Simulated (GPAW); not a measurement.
# The (100) face of bcc K (6-atom slab): surface electronic structure, part 2 of 3

Wanted: the bands by layer, the work function or ionisation potential, and valence spectra of the (100) face of bcc K (6-atom slab).

GPAW 26.7.0; DFT, PBEsol, PAW datasets of GPAW, plane waves, scalar-relativistic.

So far, work function, upper face (eV): step 3 (relaxation) 2.24.

### 4. Bands by layer

This is the main run. States are solved along the surface zone's path and weighed by where they lie along the normal, since photoemission sees the top layers.

run.py

```python
import json
import numpy as np
from ase import Atoms
from ase.parallel import paropen
from gpaw import GPAW, PW, FermiDirac, Mixer, MixerDif, setup_paths

setup_paths.insert(0, '.')
atoms = Atoms(['K', 'K', 'K', 'K', 'K', 'K'],
              cell=[[5.225, 0.0, 0.0], [0.0, 5.225, 0.0], [0.0, 0.0, 26.0625]],
              scaled_positions=[[1.0, 1.0, 0.7506], [0.5, 0.5, 0.65036], [1.0, 1.0, 0.55012], [0.5, 0.5, 0.44988], [1.0, 1.0, 0.34964], [0.5, 0.5, 0.2494]],
              pbc=(True, True, True))
params = dict(mode=PW(420),
              xc='PBEsol',
              kpts={'size': (8, 8, 1), 'gamma': True},
              occupations=FermiDirac(0.05),
              nbands=-23,
              maxiter=200,
              txt='gs.txt',
              mixer=Mixer(0.05, 8, 80))
atoms.calc = calc = GPAW(**params)
atoms.get_potential_energy()
ef = calc.get_fermi_level()
nk, ns = len(calc.get_ibz_k_points()), calc.get_number_of_spins()
out = dict(free=atoms.get_potential_energy(force_consistent=True), ef=ef, nel=calc.get_number_of_electrons(), cell=atoms.cell[:], frac=atoms.get_scaled_positions(wrap=False),
           eig=[[calc.get_eigenvalues(k, s) for k in range(nk)] for s in range(ns)], forces=atoms.get_forces(apply_constraint=False))
out['v'] = calc.get_electrostatic_potential().mean(axis=(0, 1))
out['site_potential'] = calc.get_atomic_electrostatic_potentials()
dos = calc.dos(shift_fermi_level=False)
e = ef + np.arange(-30, 12, 0.05)
out['e'], out['dos'] = e - ef, dos.raw_dos(e, width=0.15)
kpts = [[0.5, 0.5, 0.0], [0.475, 0.475, 0.0], [0.45, 0.45, 0.0], [0.425, 0.425, 0.0], ..., [0.5, 0.464286, 0.0]]  # list cut here
bands = calc.fixed_density(kpts=kpts, symmetry='off', txt='bands.txt', convergence={'bands': -5})
out['band_e'] = [[bands.get_eigenvalues(k, s) for k in range(len(kpts))] for s in range(ns)]
bands.write('bands.gpw', mode='all')
with paropen('out.json', 'w') as f:
    json.dump(out, f, default=lambda a: a.tolist())
```

The run is started by

```sh
$ gpaw-setup -f PBEsol K > setup.log
$ OMP_NUM_THREADS=1 mpirun -n 4 gpaw python run.py > run.log
```

The log of the run:

```text
__  _  _
 | _ |_)|_||  |
 |__||  | ||/\| - 26.7.0

units:  Angstrom and eV
cores:  4
OpenMP: True

Versions:

Paths:

Git-hashes:

OMP_NUM_THREADS: 1

Environment variables:
  GPAW_CPUPY:          False
  GPAW_DEBUG:          False
  GPAW_MPI_BACKEND:    cgpaw
  GPAW_MPI_OPTIONS:    None
  GPAW_NO_C_EXTENSION: False
  GPAW_NO_GPU_MPI:     False
  GPAW_TRACE:          False
  GPAW_USE_GPUS:       False

Input parameters:
  mode=PW(ecut=420.0),
  kpts=MonkhorstPack(size=(8, 8, 1), gamma=True),
  maxiter=200,
  mixer=Pulay(name='pulay', nmaxold=8, beta=0.05, weight=80, sigma=0.015, g_ss=None),
  nbands=-23,
  occupations=Occupations(name='fermi-dirac', width=0.05, fixmagmom=False),
  xc=XC(name='PBEsol')

Diagonalizing LCAO Hamiltonian
Converting LCAO to pw mode
    .------------.
   /|            |
  / |            |
 *  |            |
 |  |            |
 |  |            |
 |  |            |
 |  |            |
 |  |            |
 |  |            |
 |  |            |
 K  |            |
 |  |            |
 |  |    K       |
 |  |            |
 |  |            |
 |  |            |
 K  |            |
 |  |            |
 |  |    K       |
 |  |            |
 |  |            |
 |  |            |
 |  |            |
 K  |            |
 |  |            |
 |  |    K       |
 |  |            |
 |  |            |
 |  |            |
 |  |            |
 |  |            |
 |  .------------.
 | /            /
 |/            /
 *------------*

Atoms  # Å, Bohr magnetons
|   | symbol |        x |        y |         z |    initial magnetic moments |
|---|--------|----------|----------|-----------|-----------------------------|
| 0 |      K | 5.225000 | 5.225000 | 19.562513 | ( 0.0000,  0.0000,  0.0000) |
| 1 |      K | 2.612500 | 2.612500 | 16.950008 | ( 0.0000,  0.0000,  0.0000) |
| 2 |      K | 5.225000 | 5.225000 | 14.337503 | ( 0.0000,  0.0000,  0.0000) |
| 3 |      K | 2.612500 | 2.612500 | 11.724998 | ( 0.0000,  0.0000,  0.0000) |
| 4 |      K | 5.225000 | 5.225000 |  9.112493 | ( 0.0000,  0.0000,  0.0000) |
| 5 |      K | 2.612500 | 2.612500 |  6.499988 | ( 0.0000,  0.0000,  0.0000) |

Unit cell  # Å
| periodic |        x |        y |         z |   lengths |    angles |
|----------|----------|----------|-----------|-----------|-----------|
|      yes | 5.225000 | 0.000000 |  0.000000 |  5.225000 | 90.000000 |
|      yes | 0.000000 | 5.225000 |  0.000000 |  5.225000 | 90.000000 |
|      yes | 0.000000 | 0.000000 | 26.062500 | 26.062500 | 90.000000 |

Number of symmetries: 8
Symmetry operations  # r_c * U_cc + t_c -> r_c
|   | kind |            matrix            |
|---|------|------------------------------|
| 0 |  E   |  1, 0, 0,  0, 1, 0,  0, 0, 1 |
| 1 |  σ   |  1, 0, 0,  0,-1, 0,  0, 0, 1 |
| 2 |  σ   |  0, 1, 0,  1, 0, 0,  0, 0, 1 |
| 3 |  C4  |  0, 1, 0, -1, 0, 0,  0, 0, 1 |
| 4 |  C4  |  0,-1, 0,  1, 0, 0,  0, 0, 1 |
| 5 |  σ   |  0,-1, 0, -1, 0, 0,  0, 0, 1 |
| 6 |  σ   | -1, 0, 0,  0, 1, 0,  0, 0, 1 |
| 7 |  C2  | -1, 0, 0,  0,-1, 0,  0, 0, 1 |

BZ-sampling:
  Number of BZ points: 64
  Number of IBZ points: 15

  Monkhorst-Pack size: [8, 8, 1]
  Monkhorst-Pack shift: [0.0625, 0.0625, 0.0]

K-points  # in reciprocal-cell coordinates
|     |                                coordinates |     weight |
|-----|--------------------------------------------|------------|
|   0 | (  0.00000000,   0.00000000,   0.00000000) | 0.01562500 |
|   1 | (  0.12500000,   0.00000000,   0.00000000) | 0.06250000 |
|   2 | (  0.12500000,   0.12500000,   0.00000000) | 0.06250000 |
|   3 | (  0.25000000,   0.00000000,   0.00000000) | 0.06250000 |
|   4 | (  0.25000000,   0.12500000,   0.00000000) | 0.12500000 |
|   5 | (  0.25000000,   0.25000000,   0.00000000) | 0.06250000 |
|   6 | (  0.37500000,   0.00000000,   0.00000000) | 0.06250000 |
|   7 | (  0.37500000,   0.12500000,   0.00000000) | 0.12500000 |
|   8 | (  0.37500000,   0.25000000,   0.00000000) | 0.12500000 |
|   9 | (  0.37500000,   0.37500000,   0.00000000) | 0.06250000 |
| ... |                                            |            |
|  14 | (  0.50000000,   0.50000000,   0.00000000) | 0.01562500 |

Plane wave coefficients: 13983
Cutoff: 420.0 eV

Spin-components: 1 (collinear spins)
Bands:           50
Projectors:      30
Spin-degeneracy: 2
Datatype:        complex128

  Storage: CPU
  Wave functions: 167_796_000 bytes (41_949_000 per core)
  Projectors: 67_118_400 bytes (16_779_600 per core)

Parallelization:
  kpt:    4
  domain: 1
  band:   1

Density:
  Valence electrons: 54.0
  Components: 1
  Grid points: [ 25  25 125]
  Charge: 0.0  # |e|

Potential:
  Grid points: [ 25  25 125]

species:
  K:
    name:    Potassium
    Z:       19.0
    valence: 9
    core:    10
    charge:  0.0  # [|e|]
    compensation charges:
      type: gauss
      rc: 0.35  # [Å]
      lmax: 2
    cutoffs:
      filter: 1.91  # [Å]
      core: 1.27  # [Å]
    projectors
    | kind |    occ | energy [eV] | rcut [Å] |
    |------|--------|-------------|----------|
    |   3s |  2.000 |     -35.262 |    1.122 |
    |   4s |  1.000 |      -2.301 |    1.122 |
    |   3p |  6.000 |     -18.797 |    1.106 |
    |    p |        |       8.414 |    1.106 |
    |    d |        |       0.000 |    0.937 |

    Using partial waves for K as LCAO basis

Reference energy: -98162.553353  # eV

eigensolver:
  PPCG
  Converge bands: occupied
  niter=2

density mixing:
  Pulay-Mixer
  Linear mixing parameters: 0.05
  Old densities: 8
  Fourier metric: weight=80, sigma=0.015

occupation numbers:
  Fermi-Dirac:
    width: 0.0500  # eV

poisson solver:
  ecut: 3360.0  # eV

xc functional:
  name: PBEsol with 2 nearest neighbor stencil

Initialization done in: 1.469 s

convergence criteria:
- Maximum [total energy] change in last 3 cyles: 0.0005 eV / valence electron
- Maximum integral of absolute [dens]ity change: 0.0001 electrons / valence electron
- Maximum integral of absolute [eigenst]ate change: 4e-08 eV^2 / valence electron
maximum number of iterations: 200

SCF iterations
|iter     |     time |      energy | eigst |  dens |
|---------|----------|-------------|-------|-------|
|iter:   1|       0s |   -8.178324 | +0.39 |       |
|iter:   2|       5s |   -8.389809 | -1.49 | -1.24 |
|iter:   3|       9s |   -7.412241 | -1.46 | -1.27 |
|iter:   4|      14s |   -7.235878 | -2.13 | -1.55 |
|iter:   5|      18s |   -7.222175 | -3.10 | -1.69 |
|iter:   6|      23s |   -7.223015c| -4.34 | -1.70 |
|iter:   7|      27s |   -7.239837c| -3.33 | -1.72 |
|iter:   8|      32s |   -7.239428c| -5.17 | -2.44 |
|iter:   9|      36s |   -7.239479c| -4.36 | -2.47 |
|iter:  10|      41s |   -7.239554c| -5.47 | -3.08 |
|iter:  11|      45s |   -7.239629c| -5.97 | -3.17 |
|iter:  12|      50s |   -7.239666c| -6.34 | -3.43 |
|iter:  13|      54s |   -7.239683c| -7.13 | -3.67 |
|iter:  14|      57s |   -7.239682c| -7.59c| -3.95 |
|iter:  15|      62s |   -7.239682c| -8.08c| -4.00 |
|iter:  16|      66s |   -7.239686c| -7.21 | -4.07c|
|iter:  17|      68s |   -7.239686c| -8.05c| -4.57c|

Converged in 17 steps
SCF loop duration: 72.204 s (4.247 s/step)
Energy contributions relative to reference atoms: (reference = -98162.553353)

Energy contributions:
  Kinetic:         -20.560613
  Coulomb:          23.717365
  Zero:             -3.908623
  External:          0.000000
  Xc:               -6.468104
  Entropy:          -0.039422
  Spinorbit:         0.000000
  ----------------------------
  Free energy:      -7.259397
  Extrapolated:     -7.239686

dipole moment: (57.173386, 57.173386, 0.000014)  # |e|*Ang

Fermi level: -0.196
Eigenvalues  # (at kpt = [0.000, 0.000, 0.000])
| band index |      eig [eV] | occ [0-2] |
|------------|---------------|-----------|
|          0 |       -32.509 |     2.000 |
|        ... |               |           |
|         20 |       -15.724 |     2.000 |
|         21 |       -15.724 |     2.000 |
|         22 |       -15.721 |     2.000 |
|         23 |       -15.721 |     2.000 |
|         24 |        -2.297 |     2.000 |
|         25 |        -1.925 |     2.000 |
|         26 |        -1.354 |     2.000 |
|         27 |        -0.637 |     2.000 |
|         28 |         0.083 |     0.007 |
|         29 |         0.796 |     0.000 |
|         30 |         1.327 |     0.000 |
|         31 |         1.535 |     0.000 |
|         32 |         1.691 |     0.000 |
|         33 |         1.827 |     0.000 |
|         34 |         2.303 |     0.000 |
|         35 |         2.511 |     0.000 |
|        ... |               |           |
|         49 |         3.925 |     0.000 |

No gap
No difference between direct/indirect transitions

Forces  # eV/Ang
|       x |       y |        z |
|---------|---------|----------|
| 0.00000 | 0.00000 |  0.01427 |  # K    0
| 0.00000 | 0.00000 | -0.00869 |  # K    1
| 0.00000 | 0.00000 |  0.00985 |  # K    2
| 0.00000 | 0.00000 | -0.00995 |  # K    3
| 0.00000 | 0.00000 |  0.00845 |  # K    4
| 0.00000 | 0.00000 | -0.01366 |  # K    5

Force computation time: 0.547  # s
```

Run time: 8.6 min. Hardware: 4 MPI ranks of Arm Neoverse V1, shared host.

Numbers from this step:

```
free energy               : -7.259 eV
Fermi energy              : -0.1964 eV
work function, upper face : 2.266 eV
work function, lower face : 2.266 eV
DOS at the Fermi level    : 4.657 states/eV/cell
```

A(k,E), total over k along the path and E. Zero: Fermi level.

Ten even steps from '0' (0.0 eV⁻¹) to '9' (8.9 eV⁻¹), each cell a mean:
```
665445777664444555455678754566
655677655433333334444446787556
567876555554444444333334577655
887666554433333444333333346888
987665432222222234333333334589
554322211111111122333333444555
112222111111111111234444444211
000122211111111111223443211000
000012221111111112221100000000
000000112221112222100000000000
000000000111211100000000000000
000000000000000000000000000000
000000000000000000000000000000
000000000000000000000000000000
000000000000000000000000000000
000000000000000000000000000000
000000000000000000000000000000
000000000000000000000000000000
000000000000000000000000000000
000000000000000000000000000000
000000000000000000000000000000
000000000000000000000000000000
```
Columns: k along the path (Å⁻¹) from 0 to 2.05; rows upwards: E (eV) from -7.7 to 3.07.

A(k,E), top over k along the path and E. Zero: Fermi level.

Ten even steps from '_' (0.00 eV⁻¹) to '@' (1.82 eV⁻¹), each cell a mean:
```
@@@@%%**++**####**++==------==============++**##%%**++**%%@@
@@%%####%%##**++==----------------==++++====++**##@@@@%%%%@@
**##%%%%##******++++==========++==================**######**
@@%%##**++++====------::::::----==================++**##%%@@
****++++==----::::....::::::..::::--==================++****
::::--::::::::..::::::......::::::::--==----==========----::
____..::::::::::::::..........::::::::----==--------::..____
______......::::......::::::......::::::::::::....__________
__________......::::::::::::::::::......____________________
______________......................________________________
______________________......________________________________
____________________________________________________________
____________________________________________________________
____________________________________________________________
____________________________________________________________
____________________________________________________________
____________________________________________________________
____________________________________________________________
____________________________________________________________
____________________________________________________________
____________________________________________________________
____________________________________________________________
```
Columns: k along the path (Å⁻¹) from 0 to 2.05; rows upwards: E (eV) from -7.7 to 3.07.

A(k,E), middle over k along the path and E. Zero: Fermi level.

Ten even steps from '_' (0.00 eV⁻¹) to '@' (1.35 eV⁻¹), each cell a mean:
```
::::------==********++--------==========++++##%%**====----::
====--==****++++==------------::::------------++****========
--==**##**++++======----------==--::::--::::----++%%##**==--
%%%%%%**++++++++====--::::::----------::::--------==**%%%%%%
@@@@##******==--::::..........::--------::::::::::--==##@@@@
##**++==::::......................::--------============**##
..::--::::::........____..____......::====--------==++==::..
____..::::..::::..................::::::==++++++==::..______
________..::::....::::::::::::::....::::::......____________
____________..::::..............::::..______________________
________________..::::::::::::::..__________________________
____________________________________________________________
____________________________________________________________
____________________________________________________________
____________________________________________________________
____________________________________________________________
____________________________________________________________
____________________________________________________________
____________________________________________________________
____________________________________________________________
____________________________________________________________
____________________________________________________________
```
Columns: k along the path (Å⁻¹) from 0 to 2.05; rows upwards: E (eV) from -7.7 to 3.07.

Peaks of A(k,E) at the labelled points: for each region the eleven nearest the zero at most, each over 6 % of that point's highest, and the highest may be left out; weight and spread sum the levels within three half widths or 0.3 eV, so near peaks share levels. Peaks of the spectral function, the first 40 of 53 rows:

```
point  weight on  E (eV)  A (1/eV)  weight near the peak  rms spread of levels (eV)
    M      total    0.92     10.19                    12                      0.297
    M      total    1.34     8.576                    10                      0.325
    M      total    1.78     5.523                     8                      0.405
    M      total     2.7     7.579                     7                      0.228
    M        top    0.96     1.495                 1.873                      0.265
    M        top    1.36     2.016                 2.126                      0.308
    M        top    1.78     1.304                 2.045                      0.409
    M        top     2.7     2.612                 2.245                      0.203
    M     middle     0.7       1.7                 1.295                       0.13
    M     middle    1.34     1.522                 1.116                       0.22
    M     middle    2.34     0.744                 0.559                      0.267
    M     middle    2.98     0.372                  0.23                      0.149
    Γ      total   -2.08     2.118                     2                      0.186
    Γ      total   -1.74     2.238                     3                      0.388
    Γ      total   -1.16     2.058                     2                      0.286
    Γ      total   -0.44     2.014                     1                          0
    Γ      total    0.28     2.072                     1                          0
    Γ      total       1     2.352                     2                      0.266
    Γ      total    1.88     4.633                     4                      0.186
    Γ      total    2.66     3.736                     3                      0.279
    Γ        top   -1.72     0.394                 0.522                      0.349
    Γ        top   -1.16      0.52                  0.46                      0.281
    Γ        top   -0.44     0.518                 0.269                          0
    Γ        top    0.28     0.471                 0.233                          0
    Γ        top       1      0.47                 0.447                      0.265
    Γ        top    1.92     0.883                 1.015                      0.356
    Γ        top    2.54     0.762                 0.627                       0.27
    Γ     middle    -2.1     0.469                 0.292                      0.087
    Γ     middle   -1.16     0.409                 0.246                      0.144
    Γ     middle   -0.44     0.159                 0.058                          0
    Γ     middle    0.28     0.279                 0.139                          0
    Γ     middle       1     0.316                 0.179                      0.218
    Γ     middle    1.76     0.651                 0.427                      0.113
    Γ     middle     2.5     0.537                 0.267                      0.144
    X      total   -0.58     4.428                     4                      0.165
    X      total    -0.3     4.702                     6                      0.338
    X      total     0.2     4.252                     4                      0.247
    X      total    0.88     4.093                     2                          0
    X      total    1.48     4.172                     2                          0
    X      total     2.1     4.357                     4                      0.271
```

The planar mean, electrostatic potential oscillates, so the rows of the table below give means over windows of 2.61 Å about each position, cut where the curve ends. Its maxima inside the range that stand out by 2 % of the span (Å: eV): 7.8: 0.957, 10.4: 0.940, 13.0: 0.923, 15.6: 0.940, 18.2: 0.957. Its minima: 6.5: -4.77, 9.1: -4.58, 11.7: -4.61, 14.4: -4.61, 17.0: -4.58, 19.6: -4.77.

From the Fermi level. Planar mean, electrostatic potential against z; means over each step:

z (Å), planar mean, electrostatic potential (eV) and a bar from the least value:
```
     1.30       2.26 ##############################
     3.92       2.02 ############################
     6.53      -1.13 
     9.14      -1.07 #
    11.75      -1.10 
    14.36      -1.10 
    16.97      -1.07 #
    19.58      -1.12 
    22.19       2.04 ############################
    24.80       2.26 ##############################
```

The DOS has structure finer than the step of the table below, so its rows give means over 0.5 eV, whole bins alone (the curve runs from -17.4 to 2.65 eV). Peaks (eV: height): -15.55: 88.4.

The DOS by E, zero at the Fermi level; means over each step:

```
E (eV)  DOS (states/eV/cell)
 -17.0                     0
 -16.5                0.0101
 -16.0                  22.9
 -15.5                  48.9
 -15.0                 0.202
 -14.5                     0
 -14.0                     0
 -13.5                     0
 -13.0                     0
 -12.5                     0
 -12.0                     0
 -11.5                     0
 -11.0                     0
 -10.5                     0
 -10.0                     0
  -9.5                     0
  -9.0                     0
  -8.5                     0
  -8.0                     0
  -7.5                     0
  -7.0                     0
  -6.5                     0
  -6.0                     0
  -5.5                     0
  -5.0                     0
  -4.5                     0
  -4.0                     0
  -3.5                     0
  -3.0                     0
  -2.5               0.00980
  -2.0                 0.751
  -1.5                  2.01
  -1.0                  3.06
  -0.5                  3.96
   0.0                  4.76
   0.5                  6.17
   1.0                  8.27
   1.5                  9.70
   2.0                  10.9
```

Electrostatic potential energy averaged over the atom's compensation charge by atom:

```
atom  electrostatic potential energy averaged over the atom's compensation charge (eV)
  K1                                                                              -102
  K2                                                                              -101
  K3                                                                              -101
  K4                                                                              -101
  K5                                                                              -101
  K6                                                                              -102
```

(Continued in part 3 of 3.)

[Logs are printed without paths, hosts, clocks, repeated set-up lines and the standing remarks that a program may print on its own settings, such as how far it seeks lower states.]

[Hosts, paths, dates, database ids (printed as entryN), source tags and the programs' standing remarks are cut or masked in the printed files.]

[Maps of the electrostatic potential energy from the unnamed code leave out the sawtooth potential of an applied field or a dipole correction, so their vacuum need not be flat; work functions include it.]
